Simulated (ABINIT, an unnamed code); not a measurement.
# A GW run on BaLiF3 (Pm-3m) in ABINIT, with inputs changed, part 2 of 2

Aim: change inputs of a GW run on BaLiF3 (Pm-3m) and see what moves.

ABINIT 10.8.3.22 (patched build); LDA and many-body steps on it, plane waves. Known limits of the many-body steps: not at the basis limit; no spin-orbit coupling; coarse k mesh.

So far. Step 2 (Screening, 2×2×2 mesh, 59 bands, screening to 114.3 eV): Local fields lower ε∞ by 7 %. On a Γ-centred mesh this coarse the value itself is usually too large, while a short band sum pulls it down. Step 3 (Base): The gap on the mesh goes from 6.55 eV to 10.00 eV, a correction of +3.45 eV.

## (4) Broadening of the poles

Level of this step: G0W0 on LDA, plane waves, norm-conserving pseudopotentials (ABINIT).

run.abi reads:

```
acell 3*1.0 Angstrom
rprim 
  3.988581640000 0.000000000000 0.000000000000
  0.000000000000 3.988581640000 0.000000000000
  0.000000000000 0.000000000000 3.988581640000
ntypat 3
znucl 56 3 9
natom 5
typat 1 2 3 3 3
xred 
  0.000000000000 0.000000000000 0.000000000000
  0.500000000000 0.500000000000 0.500000000000
  0.000000000000 0.500000000000 0.500000000000
  0.500000000000 0.500000000000 0.000000000000
  0.500000000000 0.000000000000 0.500000000000
pp_dirpath "pseudos"
pseudos "Ba.upf, Li.upf, F.upf"
ecut 36
ngkpt 2 2 2
nshiftk 1
shiftk 0 0 0
kptopt 1
chksymbreak 0
istwfk *1
occopt 1
irdwfk 1
optdriver 4
nband 59
gwcalctyp 0
ecutsigx 36
symsigma 1
nkptgw 1
kptgw 
  0.0000000000 0.0000000000 0.0000000000
bdgw 
  15 19
ecuteps 4.2
irdscr 1
ppmodel 1
zcut 1.0 eV
indata_prefix "in"
outdata_prefix "out"
tmpdata_prefix "tmp"
```

Launch:

```sh
$ abinit run.abi > log
```

The program printed:

```text
.Version 10.8.3.22 of ABINIT. v10.8.2 released Aug 2026.

 Symmetries : space group Pm -3 m (#221); Bravais cP (primitive cubic)
[... echo of the input left out ...]
== DATASET  1 ==================================================================
-   mpi_nproc: 1, omp_nthreads: -1 (-1 if OMP is not activated)

--- !DatasetInfo
iteration_state: {dtset: 1, }
dimensions: {natom: 5, nkpt: 4, mband: 59, nsppol: 1, nspinor: 1, nspden: 1, mpw: 4468, }
cutoff_energies: {ecut:  36.0, pawecutdg:  -1.0, }
electrons: {nelect:   3.40000000E+01, charge:   0.00000000E+00, occopt:   1.00000000E+00, tsmear:   1.00000000E-02, }

 SIGMA: Calculation of the GW corrections

 Based on a program developped by R.W. Godby, V. Olevano, G. Onida, and L. Reining.
 Incorporated in ABINIT by V. Olevano, G.-M. Rignanese, and M. Torrent.
.Using double precision arithmetic ; gwpc =  8

[... cell and pseudopotentials left out ...]
--------------------------------------------------------------------------------

 ==== K-mesh for the wavefunctions ====
 Number of points in the irreducible wedge :     4
[... list of points left out ...]
 Together with 48 symmetry operations and time-reversal symmetry
 yields     8 points in the full Brillouin Zone.

 ==== Q-mesh for screening function ====
 Number of points in the irreducible wedge :     4
[... list of points left out ...]
 Together with 48 symmetry operations and time-reversal symmetry
 yields     8 points in the full Brillouin Zone.

 vcoul_init : cutoff-mode = AUXILIARY_FUNCTION
 q-points for optical limit:   1
     1)      0.000010    0.000020    0.000030
 setmesh: FFT mesh size selected  =    45x   45x   45
          total number of points  =        91125

 Number of electrons calculated from density =   34.0000; Expected =   34.0000
[...]
number of q-points in IBZ                           4
 number of symmetry operations                      48
 number of k-points in BZ                            8
 number of q-points in BZ                            8
 number of frequencies for dSigma/dE                 9
 frequency step for dSigma/dE [eV]                0.25
 number of omega for Sigma on real axis              0
 max omega for Sigma on real axis  [eV]           0.00
 zcut for avoiding poles [eV]                     1.00

 EPSILON^-1 parameters (SCR file):
 dimension of the eps^-1 matrix on file            179
 dimension of the eps^-1 matrix used               179
 number of plane-waves for wavefunctions          4385
 number of bands                                    59
 number of q-points in IBZ                           4
 number of frequencies                               2
 number of real frequencies                          1
 number of imag frequencies                          1

 matrix elements of self-energy operator (all in [eV])

 Perturbative Calculation

--- !SelfEnergy_ee
iteration_state: {dtset: 1, }
kpoint     : [   0.000,    0.000,    0.000, ]
spin       : 1
KS_gap     :    6.550
QP_gap     :    9.999
Delta_QP_KS:    3.448
data: !SigmaeeData |
     Band     E0 <VxcDFT>   SigX SigC(E0)      Z dSigC/dE  Sig(E)    E-E0       E
       15   1.789 -22.500 -29.824   5.468   0.805  -0.242 -23.995  -1.495   0.295
       16   1.789 -22.500 -29.824   5.468   0.805  -0.242 -23.995  -1.495   0.295
       17   1.789 -22.500 -29.824   5.468   0.805  -0.242 -23.995  -1.495   0.295
       18   8.340 -10.222  -4.967  -3.034   0.879  -0.137  -8.269   1.954  10.293
       19   8.340 -10.222  -4.967  -3.034   0.879  -0.137  -8.269   1.954  10.293

== END DATASET(S) ==============================================================
================================================================================

 -outvars: echo values of variables after computation  --------
           etotal      0.0000000000E+00
            nband          59
             nkpt           4
          spgroup         221
 [... the other variables as echoed above ...]

 Calculation completed.
```

This step gave:

```
G0W0 gap on the points computed              : 9.998 eV
starting gap on the mesh                     : 6.550 eV
k of the valence top                         : 0, 0, 0
k of the conduction bottom                   : 0, 0, 0
Z at the valence top                         : 0.805
Z at the conduction bottom                   : 0.879
least direct G0W0 gap on the computed points : 9.998 eV
```

Against G0W0 in ABINIT (2×2×2 mesh, 59 bands, screening to 114.3 eV, Godby-Needs plasmon pole), the gap moves by +0.000 eV.

## (5) A keyword of another program

run.abi, as its differences from that of step 4:

```diff
@@ -39,3 +39,3 @@
 ppmodel 1
-zcut 1.0 eV
+ecut_chi 100
 indata_prefix "in"
```

Launch:

```sh
$ abinit run.abi > log
```

The program printed:

```text
.Version 10.8.3.22 of ABINIT. v10.8.2 released Aug 2026.

 Symmetries : space group Pm -3 m (#221); Bravais cP (primitive cubic)
================================================================================
 Values of the parameters that define the memory need of the present run
     intxc =       0    ionmov =       0      iscf =       7    lmnmax =       6
     lnmax =       6     mgfft =      45  mpssoang =       3    mqgrid =    3001
     natom =       5  nloc_mem =       1    nspden =       1   nspinor =       1
    nsppol =       1      nsym =      48    n1xccc =    2501    ntypat =       3
    occopt =       1   xclevel =       1
-    mband =          59        mffmem =           1         mkmem =           4
       mpw =        4468          nfft =       91125          nkpt =           4
================================================================================
  Rough estimation (10% accuracy) of disk space for files :
================================================================================

--------------------------------------------------------------------------------
------------- Echo of variables that govern the present computation ------------
--------------------------------------------------------------------------------
 -outvars: echo values of preprocessed input variables --------
            acell      1.8897261259E+00  1.8897261259E+00  1.8897261259E+00 Bohr

             bdgw          15      19
      chksymbreak           0
             ecut      3.60000000E+01 Hartree
          ecuteps      4.20000000E+00 Hartree
         ecutsigx      3.60000000E+01 Hartree
          ecutwfn      3.60000000E+01 Hartree
-          fftalg         112
           irdscr           1
           irdwfk           1

              ixc       -1012
[...]
kptrlen      1.50746539E+01
P           mkmem           4
            natom           5
            nband          59
            ngfft          45      45      45
             nkpt           4
           nkptgw           1
           npweps         179
          npwsigx        4385
           npwwfn        4385
             nsym          48
           ntypat           3
              occ      2.000000  2.000000  2.000000  2.000000  2.000000  2.000000
                       2.000000  2.000000  2.000000  2.000000  2.000000  2.000000
                       2.000000  2.000000  2.000000  2.000000  2.000000  0.000000
                       0.000000  0.000000  0.000000  0.000000  0.000000  0.000000
[...]
0.000000  0.000000  0.000000  0.000000  0.000000  0.000000
                       0.000000  0.000000  0.000000  0.000000  0.000000  0.000000
                       0.000000  0.000000  0.000000  0.000000  0.000000
        optdriver           4
            rprim      3.9885816400E+00  0.0000000000E+00  0.0000000000E+00
[...]
spgroup         221

             xred      0.0000000000E+00  0.0000000000E+00  0.0000000000E+00
[...]
5.0000000000E-01  5.0000000000E-01  0.0000000000E+00
                       5.0000000000E-01  0.0000000000E+00  5.0000000000E-01
            znucl       56.00000    3.00000    9.00000

================================================================================

 chkinp: Checking input parameters for consistency.

--- !ERROR
message: |
    Found token: `ECUT_CHI` in the input file.
    This name is not one of the registered input variable names (see
    Action: check your input file. Perhaps you mistyped the input variable,
    or specified "img", although this was not permitted for this input variable.

--- from the log ---
Found token: `ECUT_CHI` in the input file.
    This name is not one of the registered input variable names (see
    Action: check your input file. Perhaps you mistyped the input variable,
    or specified "img", although this was not permitted for this input variable.
```

The run stopped with an error.

The program's words: Found token: `ECUT_CHI` in the input file. This name is not one of the registered input variable names (see Action: check your input file. Perhaps you mistyped the input variable, or specified "img", although this was not permitted for this input variable.

The fault put into this input: a keyword of another program.

## (6) Side by side

```csv
run,mesh,bands,screening cutoff (eV),DFT gap (eV),gap on the mesh (eV),direct (eV),ε∞ used
base,2×2×2,59,114.3,6.550,9.998,9.998,2.67
broadening of the poles,2×2×2,59,114.3,6.550,9.998,9.998,2.67
```

## (7) Summary of results

```json
{"base": "9.998 eV", "broadening of the poles": "9.998 eV", "known limits": "not at the basis limit; no spin-orbit coupling; coarse k mesh"}
```

What this shows: Broadening of the poles: no change against base (keys changed: zcut). Bands and cutoff are finite, so the gap is not at the basis limit. The miss can reach some tenths of an eV and take either sign; the mesh is an error of its own. In the G0W0 runs levels were corrected at 1 k point alone, so a gap called «on the mesh» is the least over those, and an edge elsewhere would be missed. The 2×2×2 mesh is coarse for this cell, which bears on the long-range parts of exchange and screening. This is the ideal cubic cell; many perovskites, halides above all, are cubic only on average, and local tilts or off-centring can widen the gap. The many-body steps are scalar-relativistic: spin-orbit coupling is not in them.

[Paths, hosts, dates, memory and timing lines, banners, echoed tables and standing remarks are left out of the program output.]

[Logs are printed without paths, hosts, clocks, repeated set-up lines and the standing remarks that a program may print on its own settings, such as how far it seeks lower states.]

[Runs of the session that timed out or met a known fault of the program may be left out.]

[Hosts, paths, dates, database ids (printed as entryN), source tags and the programs' standing remarks are cut or masked in the printed files.]

[G0W0 gaps are taken among the corrected bands and points alone; a level outside them can change the order at an edge.]

[Where the unnamed code stands beside ABINIT at settings called matched, ABINIT's density can come from a denser mesh and the files from another edition; pairs whose starting gaps differed by over 0.03 eV were left out, so agreement reads better than it is.]
